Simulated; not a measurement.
# ZnSe (Stilleite, F-43m): in-plane stress against strain, fitted and tested on a withheld row

System: ZnSe (Stilleite, F-43m), 1 Zn and 1 Se in the cell. From the study “ZnSe (Stilleite, F-43m) under biaxial strain in the (111) plane”.

Method: DFT PBE, scalar-relativistic, plane waves, PAW; PAW set soft_1. Settings shared by all rows: cutoff 420 eV. Only the zone centre was solved, so an instability at another wavevector cannot show here.

Stress is positive in compression; energies are extrapolated to zero smearing, and E0 is that at rest; the axis is the normal of the plane; the edges not held and the atoms are relaxed in each cell.

The table, with one value held back:

```tsv
strain (%)	in-plane stress (GPa)
-4	5.378
-3	3.924
-2	?
-1	1.235
0	0.007
1	-1.144
2	-2.210
3	-3.193
4	-4.091
```

Choose a law, fit it, and give the withheld in-plane stress (strain = -2 %).

**Law.** Hooke's law makes the stress proportional to the strain at first, and higher-order elasticity bends the line, so a cubic is fitted; stress is positive in compression. In symbols, σ = c0 + c1 x + c2 x² + c3 x³, x in %, with in-plane stress in GPa.

**Fit.** Least squares on 8 rows gives c0 = 0.0063826, c1 = -1.18951, c2 = 0.039839 and c3 = 3.6823e-4.

```tsv
strain (%)	computed	fit	computed − fit
-4	5.378	5.3783	-0.0003
-3	3.924	3.9235	0.0005
-1	1.235	1.2354	-0.0004
0	0.007	0.0064	0.0006
1	-1.144	-1.1429	-0.0011
2	-2.210	-2.2103	0.0003
3	-3.193	-3.1937	0.0007
4	-4.091	-4.0907	-0.0003
```

The slope at zero strain gives a biaxial modulus of −100 c1 = 119 GPa in the (111) plane.

**Prediction.** At strain = -2 % the law predicts 2.5418 GPa. The computed value is 2.543 GPa, 0.0012 above the prediction (under 0.1 % of it). The row lies between fitted rows, so this is an interpolation. The miss is 2.1 times the rms residual of the fit, 0.0006.

Measured cost of this study's runs, whether or not they are used above (PBE, ZnSe, 2 atoms, cutoff 420 eV), all on 4 threads of AMD EPYC (Zen 3), shared host:

| run | k-mesh | runs | wall time |
| --- | --- | --- | --- |
| cell relaxation | 8×8×8 | 1 | 9.2 s |
| cell relaxation | 12×12×12 | 9 | 7.6 to 42 s each |
| DFPT phonons | 12×12×12 | 9 | 1.9 to 2.6 min each |

[Logs are printed without paths, hosts, clocks, repeated set-up lines and the standing remarks that a program may print on its own settings, such as how far it seeks lower states.]

[Hosts, paths, dates, database ids (printed as entryN), source tags and the programs' standing remarks are cut or masked in the printed files.]
